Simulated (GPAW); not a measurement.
# Optical response of Te

Wanted: where Te starts to absorb, how strongly, and its refractive index. The cell comes from an older database entry, whose edges can differ from later determinations, mostly by under a per cent.

Method: DFT, PBE, plane-wave PAW (GPAW data sets), scalar-relativistic, RPA, optical limit, in GPAW 26.7.0.

The database entry behind the starting cell differs from later determinations by our own check (inner coordinate of an old entry), so it need not match the best structure at ambient conditions.

### 1. The starting structure

Symmetry: P3_121, No. 152, trigonal system. The conventional cell has a = 4.454 Å, b = 4.454 Å, c = 5.924 Å, α = 90.00°, β = 90.00°, γ = 120.00°. Nearest to Te lie 2 Te at 2.86 Å.

Coordinates:

```cif
data_structure
_symmetry_space_group_name_H-M 'P3_121'
_symmetry_Int_Tables_number 152
_cell_length_a 4.4540
_cell_length_b 4.4540
_cell_length_c 5.9240
_cell_angle_alpha 90.000
_cell_angle_beta 90.000
_cell_angle_gamma 120.000
_cell_volume 101.78
loop_
_atom_site_label
_atom_site_type_symbol
_atom_site_symmetry_multiplicity
_atom_site_Wyckoff_symbol
_atom_site_fract_x
_atom_site_fract_y
_atom_site_fract_z
_atom_site_occupancy
Te1 Te 3 a 0.73100 0.73100 0.00000 1
```

### 2. Ground state

First the ground state: is it a metal or has it a gap?

This step: DFT, PBE, plane-wave PAW (GPAW data sets), scalar-relativistic, ground state (GPAW 26.7.0).

File gs.py:

```python
from ase import Atoms
from ase.dft.bandgap import bandgap
from gpaw import GPAW, PW, FermiDirac

atoms = Atoms(['Te', 'Te', 'Te'],
              cell=[[4.454000000026, 0.000000000000, 0.000000000000],
                    [-2.227000000013, 3.857277148478, 0.000000000000],
                    [0.000000000000, 0.000000000000, 5.924000000000]],
              scaled_positions=[[0.731000000000, 0.731000000000, 0.000000000000],
                                [0.000000000000, 0.269000000000, 0.666666666667],
                                [0.269000000000, 0.000000000000, 0.333333333333]],
              pbc=[True, True, True])
atoms.calc = GPAW(mode=PW(500), xc='PBE', kpts={'size': (6, 6, 4), 'gamma': True},
                  occupations=FermiDirac(0.05), maxiter=150, txt='gs.txt')
print('energy (eV)', atoms.get_potential_energy())
print('Fermi level (eV)', atoms.calc.get_fermi_level())
print('valence electrons', atoms.calc.get_number_of_electrons())
print('gap (eV)', bandgap(atoms.calc, output=None)[0])
print('direct gap (eV)', bandgap(atoms.calc, direct=True, output=None)[0])
atoms.calc.write('gs.gpw')
```

Run with:

```
OMP_NUM_THREADS=1 python gs.py
```

Numbers of over 12 decimals in the logs are rounded to 6 here.

The log of the run:

```text
__  _  _
 | _ |_)|_||  |
 |__||  | ||/\| - 26.7.0

Versions:
  Python: 3.12.14
  ASE:    3.29.0
  Numpy:  2.5.5
  Scipy:  1.18.1
  Libxc:  7.0.0

Input parameters:
  mode=PW(ecut=500.0),
  kpts=MonkhorstPack(size=(6, 6, 4), gamma=True),
  maxiter=150,
  occupations=Occupations(name='fermi-dirac', width=0.05, fixmagmom=False),
  xc=XC(name='PBE')

Diagonalizing LCAO Hamiltonian
Converting LCAO to pw mode

        Te

           Te
              Te

Atoms  # Å, Bohr magnetons
|   | symbol |         x |        y |        z |    initial magnetic moments |
| 0 |     Te |  1.627937 | 2.819670 | 0.000000 | ( 0.0000,  0.0000,  0.0000) |
| 1 |     Te | -0.599063 | 1.037608 | 3.949333 | ( 0.0000,  0.0000,  0.0000) |
| 2 |     Te |  1.198126 | 0.000000 | 1.974667 | ( 0.0000,  0.0000,  0.0000) |

Unit cell  # Å
| periodic |         x |        y |        z |  lengths |     angles |
|      yes |  4.454000 | 0.000000 | 0.000000 | 4.454000 |  90.000000 |
|      yes | -2.227000 | 3.857277 | 0.000000 | 4.454000 |  90.000000 |
|      yes |  0.000000 | 0.000000 | 5.924000 | 5.924000 | 120.000000 |

Number of symmetries: 2
Symmetry operations  # r_c * U_cc + t_c -> r_c
|   | kind |            matrix            |
| 0 |  E   |  1, 0, 0,  0, 1, 0,  0, 0, 1 |
| 1 |  C2  |  0, 1, 0,  1, 0, 0,  0, 0,-1 |

BZ-sampling:
  Number of BZ points: 144
  Number of IBZ points: 47

  Monkhorst-Pack size: [6, 6, 4]
  Monkhorst-Pack shift: [0.083333, 0.083333, 0.125]

K-points  # in reciprocal-cell coordinates
|     |                                coordinates |     weight |
|   0 | (  0.00000000,   0.00000000,   0.00000000) | 0.00694444 |
|   1 | (  0.00000000,   0.00000000,   0.25000000) | 0.01388889 |
|   2 | (  0.00000000,   0.00000000,   0.50000000) | 0.00694444 |
|   3 | (  0.16666667,  -0.16666667,  -0.25000000) | 0.01388889 |
|   4 | (  0.16666667,  -0.16666667,   0.00000000) | 0.01388889 |
|   5 | (  0.16666667,  -0.16666667,   0.25000000) | 0.01388889 |
|   6 | (  0.16666667,  -0.16666667,   0.50000000) | 0.01388889 |
|   7 | (  0.16666667,   0.00000000,  -0.25000000) | 0.02777778 |
|   8 | (  0.16666667,   0.00000000,   0.00000000) | 0.02777778 |
|   9 | (  0.16666667,   0.00000000,   0.25000000) | 0.02777778 |
| ... |                                            |            |
|  46 | (  0.50000000,   0.50000000,   0.50000000) | 0.00694444 |

Plane wave coefficients: 2608
Cutoff: 500.0 eV

Spin-components: 1 (collinear spins)
Bands:           12
Projectors:      15
Spin-degeneracy: 2
Datatype:        complex128

Parallelization:
  kpt:    1
  domain: 1
  band:   1

Density:
  Valence electrons: 18.0
  Components: 1
  Grid points: [24 24 32]
  Charge: 0.0  # |e|

Potential:
  Grid points: [24 24 32]

species:
  Te:
    name:    Tellurium
    id:
    Z:       52.0
    valence: 6
    core:    46
    charge:  0.0  # [|e|]
    compensation charges:
      type: gauss
      rc: 0.36  # [Å]
      lmax: 2
    cutoffs:
      filter: 2.09  # [Å]
      core: 3.17  # [Å]
    projectors
    | kind |    occ | energy [eV] | rcut [Å] |
    |   5s |  2.000 |     -15.089 |    1.180 |
    |   5p |  4.000 |      -5.955 |    1.196 |
    |    s |        |      12.123 |    1.180 |
    |    p |        |      21.256 |    1.196 |
    |    d |        |       0.000 |    1.238 |

    Using partial waves for Te as LCAO basis

Reference energy: -554372.050302  # eV

eigensolver:
  PPCG
  Converge bands: occupied
  niter=2

density mixing:
  MSR1-Mixer
  Pratt-step length: 0.05
  Maximum mixing coefficient: 0.75
  Old densities: 10
  SVD Regularization: 0.005
  Good broyden scale: 1.0
  Trust region scale: 1.0
  Backstep threshold: 4.0
  History deletion threshold: 6.0
  Fourier metric: weight=20.0, sigma=0.015

occupation numbers:
  Fermi-Dirac:
    width: 0.0500  # eV

poisson solver:
  ecut: 4000.0  # eV

xc functional:
  name: PBE with 2 nearest neighbor stencil

convergence criteria:
- Maximum [total energy] change in last 3 cyles: 0.0005 eV / valence electron
- Maximum integral of absolute [dens]ity change: 0.0001 electrons / valence electron
- Maximum integral of absolute [eigenst]ate change: 4e-08 eV^2 / valence electron
maximum number of iterations: 150

SCF iterations
|iter     |      energy | eigst |  dens |
|iter:   1||   -9.613529 | -0.31 |       |
|iter:   2||   -9.622556 | -2.17 | -1.23 |
|iter:   3||   -9.602869 | -2.83 | -1.26 |
|iter:   4||   -9.602538 | -3.78 | -1.75 |
|iter:   5||   -9.602737c| -5.09 | -2.45 |
|iter:   6||   -9.602796c| -5.90 | -2.88 |
|iter:   7||   -9.602798c| -7.06 | -3.71 |
|iter:   8||   -9.602798c| -8.08c| -4.45c|

Converged in 8 steps
SCF loop duration: 20.342 s (2.543 s/step)
Energy contributions relative to reference atoms: (reference = -554372.050302)

Energy contributions:
  Kinetic:          15.058684
  Coulomb:         -15.303523
  Zero:              0.374089
  External:          0.000000
  Xc:               -9.731185
  Entropy:          -0.001726
  Spinorbit:         0.000000
  ----------------------------
  Free energy:      -9.603661
  Extrapolated:     -9.602798

dipole moment: (-9.519989, -16.489105, -25.323979)  # |e|*Ang

Fermi level: 5.834
Eigenvalues  # (at kpt = [0.000, 0.000, 0.000])
| band index |      eig [eV] | occ [0-2] |
|          0 |        -7.869 |     2.000 |
|          1 |        -4.571 |     2.000 |
|          2 |        -4.571 |     2.000 |
|          3 |         2.663 |     2.000 |
|          4 |         2.977 |     2.000 |
|          5 |         2.977 |     2.000 |
|          6 |         4.050 |     2.000 |
|          7 |         4.050 |     2.000 |
|          8 |         4.878 |     2.000 |
|          9 |         6.732 |     0.000 |
|         10 |         6.732 |     0.000 |
|         11 |         7.330 |     0.000 |

Gap: 0.170 eV
Transition (v -> c):
  (s=0, k=32, n=8, [0.33, 0.33, 0.50]) -> (s=0, k=32, n=9, [0.33, 0.33, 0.50])
No difference between direct/indirect transitions

--- standard output ---
energy (eV) -9.602798
Fermi level (eV) 5.833693
valence electrons 18.0
gap (eV) 0.169604
direct gap (eV) 0.169604
```

Run time: 22 s. Hardware: 1 thread of Arm Neoverse V1, shared host; peak memory 0.18 GiB.

Numbers from this step:

* energy: -9.603 eV
* Fermi energy: 5.834 eV
* gap on the k-mesh: 0.1696 eV
* direct gap on the mesh: 0.1696 eV
* electrons: 18

There is a gap, 0.17 eV on this mesh (points off the mesh can give less), so no carriers' term is needed.

### 3. Bands for the response

The response needs many more empty bands than the density does.

This step: DFT, PBE, plane-wave PAW (GPAW data sets), scalar-relativistic, bands at fixed density (GPAW 26.7.0).

File nscf.py:

```python
from ase.dft.bandgap import bandgap
from gpaw import GPAW, FermiDirac

calc = GPAW('gs.gpw').fixed_density(kpts={'size': (12, 12, 7), 'gamma': True}, nbands=63, convergence={'bands': 57},
                                    occupations=FermiDirac(0.001), txt='nscf.txt')
print('gap (eV)', bandgap(calc, output=None)[0])
print('direct gap (eV)', bandgap(calc, direct=True, output=None)[0])
print('top band over the Fermi level (eV)', min(calc.get_eigenvalues(kpt=k)[56] for k in range(len(calc.get_ibz_k_points()))) - calc.get_fermi_level())
calc.write('full.gpw', mode='all')
```

Run with:

```
OMP_NUM_THREADS=1 python nscf.py
```

The log of the run:

```text
Diagonalizing LCAO Hamiltonian
Converting LCAO to pw mode
convergence criteria:
- Maximum integral of absolute [eigenst]ate change: 4e-08 eV^2 / valence electron
maximum number of iterations: 150

SCF iterations
|iter     |      energy | eigst |  dens |
|iter:   1||             | +3.92 |       |
|iter:   2||             | +2.66 |       |
|iter:   3||             | +1.66 |       |
|iter:   4||             | +0.46 |       |
|iter:   5||             | -0.52 |       |
|iter:   6||             | -1.37 |       |
|iter:   7||             | -2.01 |       |
|iter:   8||             | -2.75 |       |
|iter:   9||             | -3.37 |       |
|iter:  10||             | -4.13 |       |
|iter:  11||             | -4.76 |       |
|iter:  12||             | -5.52 |       |
|iter:  13||             | -6.16 |       |
|iter:  14||             | -6.68 |       |
|iter:  15||             | -7.04 |       |
|iter:  16||             | -7.31 |       |
|iter:  17||             | -7.54c|       |
SCF steps: 17
  __  _  _
 | _ |_)|_||  |
 |__||  | ||/\| - 26.7.0

Versions:
  Python: 3.12.14
  ASE:    3.29.0
  Numpy:  2.5.5
  Scipy:  1.18.1
  Libxc:  7.0.0

Input parameters:
  mode=PW(ecut=500.0),
  convergence={'bands': 57},
  gpts=array([24, 24, 32]),
  kpts=MonkhorstPack(size=(12, 12, 7), gamma=True),
  maxiter=150,
  nbands=63,
  occupations=Occupations(name='fermi-dirac', width=0.001, fixmagmom=False),
  parallel={},
  xc=XC(name='PBE')

--- standard output ---
gap (eV) 0.495653
direct gap (eV) 0.502729
top band over the Fermi level (eV) 27.667341
```

Run time: 22 min. Hardware: 1 thread; peak memory 1 GiB.

Numbers from this step:

```
gap on the k-mesh      : 0.4957 eV
direct gap on the mesh : 0.5027 eV
```

### 4. Dielectric function, RPA

Transitions between filled and empty bands, summed over the zone, give the optical response, so mesh, band count and broadening shape it.

The induced potential is part of this response.

This step: DFT, PBE, plane-wave PAW (GPAW data sets), scalar-relativistic, RPA, optical limit (GPAW 26.7.0).

File df.py:

```python
from gpaw.response.df import DielectricFunction

df = DielectricFunction('full.gpw', frequencies={'type': 'nonlinear', 'domega0': 0.03, 'omega2': 8},
                        ecut=80,
                        eta=0.15,
                        nbands=57,
                        txt='df.txt')
for direction in ['x', 'z']:
    df.get_dielectric_function(xc='RPA', direction=direction, filename=f'df_{direction}.csv')
```

Run with:

```
OMP_NUM_THREADS=1 python df.py
```

The log of the run:

```text
Using integrator: PointIntegrator
NonLinearFrequencyDescriptor(from 0.000 to 43.235 eV, 446 points)
Nonperiodic BCs:  [False False False]
Using integrator: PointIntegrator
NonLinearFrequencyDescriptor(from 0.000 to 43.235 eV, 446 points)
Nonperiodic BCs:  [False False False]

Calculating chi0 body with:
    Ground state adapter containing:
    Number of spins: 1
    Number of kpoints: 1008
    Number of irreducible kpoints: 277
    Number of completely occupied states: 9
    Number of partially occupied states: 9

    Linear response parametrization:
    q_c: [0.0, 0.0, 0.0]
    Number of frequency points: 446
    Planewave cutoff: 80.0
    Number of bands: 57
    Number of planewaves: 183
    Broadening (eta): 0.15

Integrating chi0 body.

Symmetries of q_c:
    Direct symmetries (Uq -> q): 2
    Indirect symmetries (TUq -> q): 2
In total 4 allowed symmetries.

277 groups of equivalent kpoints. 72.519841% reduction.

Integral kind: spectral function

Calculating chi0 optical extensions with:
    Ground state adapter containing:
    Number of spins: 1
    Number of kpoints: 1008
    Number of irreducible kpoints: 277
    Number of completely occupied states: 9
    Number of partially occupied states: 9

    Linear response parametrization:
    Number of frequency points: 446
    Planewave cutoff: 80.0
    Number of bands: 57
    Number of planewaves: 183
    Broadening (eta): 0.15
Integrating chi0 head and wings.

Symmetries of q_c:
    Direct symmetries (Uq -> q): 2
    Indirect symmetries (TUq -> q): 2
In total 4 allowed symmetries.

277 groups of equivalent kpoints. 72.519841% reduction.

Integral kind: spectral function wings
```

Run time: 2 min. Hardware: 1 thread; peak memory 0.91 GiB.

Numbers from this step:

| Quantity | Value |
| --- | --- |
| electronic dielectric constant ε∞, mean over x, y and z (by symmetry where fewer were run) | 43.09 |

Some rows of df_x.csv (energy; Re and Im without local fields; Re and Im with them):

```text
0.000000, 41.587654, 0.000000, 36.989866, -0.000000
0.555532, 41.131054, 18.729765, 36.369114, 16.792101
1.143969, 37.112829, 25.766305, 32.812339, 21.194870
1.768324, -4.324624, 50.640061, -0.041372, 47.238860
2.431988, -12.952180, 18.404764, -11.880562, 18.406728
3.138794, -7.605912, 6.575252, -7.821528, 6.439553
3.893091, -3.258865, 3.525567, -3.853601, 3.221012
4.699832, -0.707051, 3.188186, -1.307762, 2.535645
5.564682, 1.350598, 3.166409, 0.537084, 2.073538
6.494155, 2.545565, 5.118114, 1.846443, 2.924210
7.495775, -1.540730, 5.939991, 0.511793, 4.580103
8.578281, -2.187545, 3.464717, -1.292976, 3.762408
9.751884, -1.734918, 2.105010, -1.270229, 2.151647
11.028587, -1.115287, 1.346327, -0.853762, 1.324009
12.422601, -0.703634, 1.032104, -0.426810, 0.891980
13.950874, -0.526183, 0.890231, -0.020446, 0.708465
15.633783, -0.313408, 0.472487, 0.014231, 0.794822
17.496047, -0.038489, 0.267888, 0.031883, 0.490540
19.567954, 0.206231, 0.206587, 0.272208, 0.316256
```

Sum at mesh points, not converged in k; values under the direct gap are tails of Lorentzian lines. Table of Im ε by photon energy; read off at these points:

| photon energy (eV) | E ∥ x | E ∥ z |
| --- | --- | --- |
| 0.0 | 0 | 0 |
| 1.0 | 18.6 | 57.0 |
| 1.5 | 41.9 | 70.5 |
| 1.7 | 51.1 | 62.1 |
| 2.0 | 33.8 | 41.7 |
| 3.0 | 7.75 | 9.13 |
| 4.0 | 2.95 | 4.43 |
| 5.0 | 2.20 | 3.43 |
| 6.0 | 2.24 | 3.06 |
| 7.0 | 4.28 | 3.29 |
| 8.0 | 4.33 | 2.47 |
| 9.0 | 2.95 | 1.88 |
| 10.0 | 2.01 | 1.35 |
| 11.0 | 1.34 | 0.972 |
| 12.0 | 1.01 | 0.748 |
| 13.0 | 0.780 | 0.557 |
| 14.0 | 0.703 | 0.530 |
| 15.0 | 0.870 | 0.639 |
| 16.0 | 0.737 | 0.675 |
| 17.0 | 0.571 | 0.473 |
| 18.0 | 0.441 | 0.357 |
| 19.0 | 0.322 | 0.271 |

Sum at mesh points, not converged in k. Reflectivity at normal incidence against photon energy; read off at these points:

| photon energy (eV) | E ∥ x (%) | E ∥ z (%) |
| --- | --- | --- |
| 0.00 | 51.5 | 58.2 |
| 0.50 | 54.3 | 61.0 |
| 1.00 | 52.5 | 65.8 |
| 1.50 | 60.8 | 69.7 |
| 2.00 | 66.9 | 73.4 |
| 2.50 | 67.5 | 75.0 |
| 2.82 | 69.4 | 76.6 |
| 2.94 | 69.8 | 76.3 |
| 3.00 | 69.6 | 76.1 |
| 3.50 | 62.7 | 69.4 |
| 4.00 | 56.6 | 66.0 |
| 4.50 | 40.9 | 57.1 |
| 5.00 | 30.2 | 50.9 |
| 5.50 | 15.9 | 43.2 |
| 6.00 | 13.0 | 40.5 |
| 6.50 | 15.6 | 35.1 |
| 7.00 | 22.5 | 42.4 |
| 7.50 | 27.4 | 41.8 |
| 8.00 | 29.8 | 34.8 |
| 8.50 | 35.7 | 39.8 |
| 9.00 | 36.4 | 40.1 |
| 9.50 | 37.9 | 42.5 |
| 9.62 | 38.8 | 42.3 |
| 10.00 | 37.3 | 41.5 |
| 10.50 | 38.2 | 42.8 |
| 11.00 | 36.5 | 38.6 |
| 11.50 | 33.2 | 36.6 |
| 12.00 | 33.6 | 38.9 |
| 12.50 | 29.9 | 35.7 |
| 13.00 | 27.2 | 29.3 |
| 13.50 | 22.2 | 24.0 |
| 14.00 | 18.3 | 19.2 |
| 14.50 | 13.7 | 14.1 |
| 15.00 | 13.2 | 9.32 |
| 15.50 | 16.7 | 14.3 |
| 16.00 | 17.3 | 16.7 |
| 16.50 | 17.5 | 17.9 |
| 17.00 | 18.8 | 19.2 |
| 17.50 | 18.6 | 17.4 |
| 18.00 | 16.3 | 16.7 |
| 18.50 | 15.2 | 13.6 |
| 19.00 | 12.3 | 11.4 |
| 19.50 | 9.46 | 8.81 |

Sum at mesh points, not converged in k; values under the direct gap are tails of Lorentzian lines. Im ε, E ∥ x against photon energy; read off at these points:

| photon energy (eV) | without local fields | with local fields |
| --- | --- | --- |
| 0.0 | 0 | 0 |
| 1.0 | 22.2 | 18.6 |
| 1.6 | 57.4 | 49.7 |
| 1.7 | 56.1 | 51.1 |
| 2.0 | 34.9 | 33.8 |
| 3.0 | 7.76 | 7.75 |
| 4.0 | 3.32 | 2.95 |
| 5.0 | 2.90 | 2.20 |
| 6.0 | 3.57 | 2.24 |
| 7.0 | 7.13 | 4.28 |
| 8.0 | 4.64 | 4.33 |
| 9.0 | 2.92 | 2.95 |
| 10.0 | 1.96 | 2.01 |
| 11.0 | 1.36 | 1.34 |
| 12.0 | 1.12 | 1.01 |
| 13.0 | 0.951 | 0.780 |
| 14.0 | 0.873 | 0.703 |
| 15.0 | 0.581 | 0.870 |
| 16.0 | 0.427 | 0.737 |
| 17.0 | 0.320 | 0.571 |
| 18.0 | 0.251 | 0.441 |
| 19.0 | 0.204 | 0.322 |

Sum at mesh points, not converged in k; values under the direct gap are tails of Lorentzian lines. Table of loss function −Im 1/ε at q → 0 by energy loss; read off at these points:

| energy loss (eV) | E ∥ x | E ∥ z |
| --- | --- | --- |
| 0.00 | 0 | 0 |
| 0.50 | 0.00845 | 0.00287 |
| 1.00 | 0.0142 | 0.00972 |
| 1.50 | 0.0162 | 0.0137 |
| 2.00 | 0.0274 | 0.0195 |
| 2.50 | 0.0397 | 0.0258 |
| 3.00 | 0.0523 | 0.0339 |
| 3.50 | 0.0910 | 0.0586 |
| 4.00 | 0.151 | 0.0811 |
| 4.50 | 0.271 | 0.128 |
| 5.00 | 0.409 | 0.171 |
| 5.37 | 0.510 | 0.212 |
| 5.50 | 0.477 | 0.223 |
| 6.00 | 0.355 | 0.251 |
| 6.50 | 0.244 | 0.272 |
| 7.00 | 0.203 | 0.227 |
| 7.50 | 0.216 | 0.295 |
| 8.00 | 0.231 | 0.338 |
| 8.50 | 0.231 | 0.314 |
| 9.00 | 0.285 | 0.359 |
| 9.50 | 0.307 | 0.384 |
| 10.00 | 0.372 | 0.447 |
| 10.50 | 0.424 | 0.519 |
| 11.00 | 0.526 | 0.654 |
| 11.50 | 0.639 | 0.745 |
| 12.00 | 0.742 | 0.837 |
| 12.50 | 0.936 | 1.14 |
| 13.00 | 1.14 | 1.56 |
| 13.50 | 1.40 | 1.87 |
| 14.00 | 1.42 | 1.89 |
| 14.13 | 1.45 | 1.93 |
| 14.50 | 1.36 | 1.80 |
| 15.00 | 1.11 | 1.29 |
| 15.50 | 1.21 | 1.25 |
| 16.00 | 1.36 | 1.48 |
| 16.50 | 1.49 | 1.66 |
| 17.00 | 1.75 | 2.11 |
| 17.50 | 2.03 | 2.31 |
| 18.00 | 2.17 | 2.57 |
| 18.16 | 2.28 | 2.67 |
| 18.50 | 2.37 | 2.45 |
| 18.62 | 2.41 | 2.43 |
| 19.00 | 2.23 | 2.18 |
| 19.50 | 1.83 | 1.72 |

At chosen wavelengths:

| wavelength (nm) | n x | k x | R (%) x | 1/α x | n z | k z | R (%) z | 1/α z |
| --- | --- | --- | --- | --- | --- | --- | --- | --- |
| 1550 | 5.82 | 1.570 | 52.5 | 79 nm | 8.48 | 2.304 | 64.4 | 53 nm |
| 800 | 6.26 | 3.658 | 62.1 | 17 nm | 6.21 | 5.572 | 70.1 | 11 nm |
| 532 | 2.44 | 4.267 | 67.5 | 9.9 nm | 2.50 | 5.150 | 74.2 | 8.2 nm |
| 405 | 1.12 | 3.152 | 69.0 | 10 nm | 1.12 | 3.745 | 75.9 | 8.6 nm |
| 365 | 0.96 | 2.645 | 64.6 | 11 nm | 1.02 | 3.165 | 71.1 | 9.2 nm |
| 308 | 0.75 | 1.930 | 55.8 | 13 nm | 0.85 | 2.552 | 65.6 | 9.6 nm |
| 193 | 1.59 | 0.883 | 15.1 | 17 nm | 1.05 | 1.521 | 35.6 | 10 nm |

Below the direct gap, k and the depth come from the tails of the Lorentzian lines, not from transitions.

Rows near the edge hang on the gap, which this functional as a rule makes too small, and phonon-assisted absorption is left out.

### 5. Summary of results

```
electronic dielectric constant ε∞, mean over x, y and z (by symmetry where fewer were run) (RPA) : 43.1
```

What this shows: At this level (PBE, RPA) Te has a mean ε∞ = 43.1 and n = 5.82 at 1550 nm (E ∥ x). On the mesh the gap is 0.50 eV and the least direct gap 0.50 eV. Local fields change the static value along x from 41.59 to 36.99 (-11 %). The static values by axis are 36.99 (x), 55.29 (z). Excitons and phonon-assisted transitions are missing; PBE gaps are as a rule too small, which pulls the onset down and ε∞ up. Spin-orbit coupling is left out although heavy atoms are present. The gap is small and seen on the mesh alone; bands may touch between the points, and no carriers' term was added. The sum runs over mesh points 0.15 Å⁻¹ apart with no interpolation, so peaks are partly noise of the mesh; over so small a direct gap single mesh points weigh heavily, so ε∞, n and their changes from run to run can be far off.

[Machine, clock and banner lines and Python warnings are left out of the logs.]

[Logs are printed without paths, hosts, clocks, repeated set-up lines and the standing remarks that a program may print on its own settings, such as how far it seeks lower states.]

[Hosts, paths, dates, database ids (printed as entryN), source tags and the programs' standing remarks are cut or masked in the printed files.]
